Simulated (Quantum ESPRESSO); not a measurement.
# Angle-resolved view of bilayer H-MoS2, part 5 of 7

Wanted: the bands by layer, the work function or ionisation potential, and valence spectra of bilayer H-MoS2.

What experiments report for this system:
- Spin–orbit splitting, valence band splitting at K from A-B exciton separation: 0.15 eV (photoluminescence; CVD monolayers stacked into twisted bilayers on SiO2/Si; difference of A and B exciton PL peaks, not a direct band splitting; includes exciton binding differences). “Precise control of the interlayer twist angle in large scale MoS2 homostructures”, 2020, pmc:7195481.
- Band energy, splitting of the two upper valence bands at Gamma (interlayer coupling of S pz): 720 meV (static ARPES, 80 eV photons; epitaxial bilayer on Ag(111); 70 K; Bilayer supported on metallic Ag(111), not freestanding). “Momentum-resolved linear dichroism in bilayer MoS2”, 2019, arxiv:1910.01848.
- Band energy, lower valence subband at Gamma, binding energy against Fermi level (approximate): 1.9 eV (ARPES; MBE-grown, nominal 1.4 ML, bilayer growth on graphene/Ir(111); 20 K; Mixed-thickness sample (1.4 ML total coverage); relative to the substrate-dependent Fermi level). “Narrow photoluminescence peak of epitaxial MoS2 on graphene/Ir(111)”, 2018, arxiv:1809.01886.

Quantum ESPRESSO 7.5; DFT, PBEsol, plane waves, ultrasoft GBRV pseudopotentials, scalar-relativistic (the session's first sound run).

So far, gap on the k-mesh (eV): step 3 (relaxing the atoms) 0.912.

### 6. Bands by layer (continued)

Peaks of A(k,E) at the labelled points: for each region the eleven nearest the zero at most, each over 6 % of that point's highest, and the highest may be left out; weight and spread sum the levels within three half widths or 0.3 eV, so near peaks share levels. Peaks of the spectral function, the first 40 of 76 rows:

```
point  weight on  E (eV)  A (1/eV)  weight near the peak  rms spread of levels (eV)
    K      total    -6.3     3.153                     2                      0.072
    K      total    -5.5     3.913                     3                      0.225
    K      total   -4.86     3.493                     4                      0.258
    K      total   -4.44     4.091                     4                      0.258
    K      total   -3.66     3.692                     2                          0
    K      total   -2.76     3.483                     2                          0
    K      total   -0.78     3.026                     2                      0.064
    K      total    0.92     3.374                     2                          0
    K      total    1.98     2.014                     1                          0
    K        top   -6.28     0.935                 0.596                      0.072
    K        top    -5.5     0.998                 0.807                      0.234
    K        top   -4.86     1.073                 1.303                      0.259
    K        top   -4.44     1.362                 1.303                      0.259
    K        top   -3.66     1.183                 0.643                          0
    K        top   -2.76     0.983                 0.555                          0
    K        top   -0.78     1.261                 0.841                      0.064
    K        top    0.92     1.387                 0.829                          0
    K        top    1.98     0.656                 0.311                          0
    K     middle   -6.32     1.287                 0.808                      0.071
    K     middle    -5.5     1.917                 1.386                      0.207
    K     middle   -4.86     1.347                 1.393                      0.253
    K     middle   -4.44     1.368                 1.393                      0.253
    K     middle   -3.66     1.326                 0.713                          0
    K     middle   -2.76     1.518                 0.891                          0
    K     middle    -0.8     0.505                 0.318                      0.064
    K     middle    0.92       0.6                 0.342                          0
    K     middle    1.98     0.701                 0.378                          0
    Γ      total    -6.9     1.749                     1                          0
    Γ      total   -6.16     1.773                     1                          0
    Γ      total   -3.46     7.045                     5                      0.133
    Γ      total   -2.32     6.862                     5                      0.195
    Γ      total   -0.88     1.967                     1                          0
    Γ      total       0     1.871                     1                          0
    Γ      total    2.08     8.384                     8                      0.171
    Γ        top    -6.9     0.565                 0.318                          0
    Γ        top   -6.16     0.687                 0.394                          0
    Γ        top   -3.46     2.647                 1.812                      0.119
    Γ        top   -2.32     2.244                 1.665                      0.202
    Γ        top   -0.88     0.709                 0.373                          0
    Γ        top       0     0.404                 0.195                          0
```

States with weight above 0.08 nearest the zero at K of the zone, within the window kept, -6.9 to 2.5 eV (levels that the program groups as degenerate share a row):

```
E (eV)  weight, total  weight, top  weight, middle
 -5.51           2.00         0.48            1.04
 -5.04           1.00         0.33            0.35
 -4.83           1.00         0.29            0.41
 -4.44           2.00         0.68            0.63
 -3.67           2.00         0.64            0.71
 -2.76           2.00         0.56            0.89
 -0.86           1.00         0.42            0.17
 -0.73           1.00         0.42            0.15
  0.91           2.00         0.83            0.34
  1.96           1.00         0.31            0.38
```

States with weight above 0.08 nearest the zero at Γ of the zone, within the window kept, -6.9 to 2.5 eV (levels that the program groups as degenerate share a row):

```
E (eV)  weight, total  weight, top  weight, middle
 -3.14           1.00         0.27            0.45
 -2.34           2.00         0.65            0.70
 -2.29           2.00         0.65            0.70
 -1.83           1.00         0.37            0.27
 -0.88           1.00         0.37            0.25
  0.00           1.00         0.20            0.61
  2.03           2.00         0.50            1.00
  2.06           2.00         0.64            0.72
  2.30           2.00         0.74            0.52
  2.44           2.00         0.59            0.82
```

States with weight above 0.08 nearest the zero at M of the zone, within the window kept, -6.9 to 2.5 eV (levels that the program groups as degenerate share a row):

```
E (eV)  weight, total  weight, top  weight, middle
 -2.71           1.00         0.27            0.46
 -2.50           1.00         0.31            0.39
 -1.84           1.00         0.29            0.43
 -1.67           1.00         0.28            0.43
 -1.47           1.00         0.38            0.24
 -1.35           1.00         0.35            0.30
  1.51           1.00         0.45            0.10
  1.55           1.00         0.46            0.09
  2.00           1.00         0.40            0.20
  2.16           1.00         0.41            0.17
```

Measured cost of this study's runs, whether or not they are used above (Quantum ESPRESSO's pw.x, PBEsol, MoS2, 6 atoms, cutoff 544.2 eV), all on 4 MPI ranks of AMD EPYC 9R45 (Zen 5), shared host:

| run | k-mesh | wall time |
| --- | --- | --- |
| SCF | 12×12×1 | 19 s |
| bands at fixed density | – | 18 s |

Each time is that of one step. Some steps read the files of earlier runs, which need not all be listed here.

(Part 5 of 7 ends here.)

[Logs are printed without paths, hosts, clocks, repeated set-up lines and the standing remarks that a program may print on its own settings, such as how far it seeks lower states.]

[Hosts, paths, dates, database ids (printed as entryN), source tags and the programs' standing remarks are cut or masked in the printed files.]

[Maps of the electrostatic potential energy from the unnamed code leave out the sawtooth potential of an applied field or a dipole correction, so their vacuum need not be flat; work functions include it.]
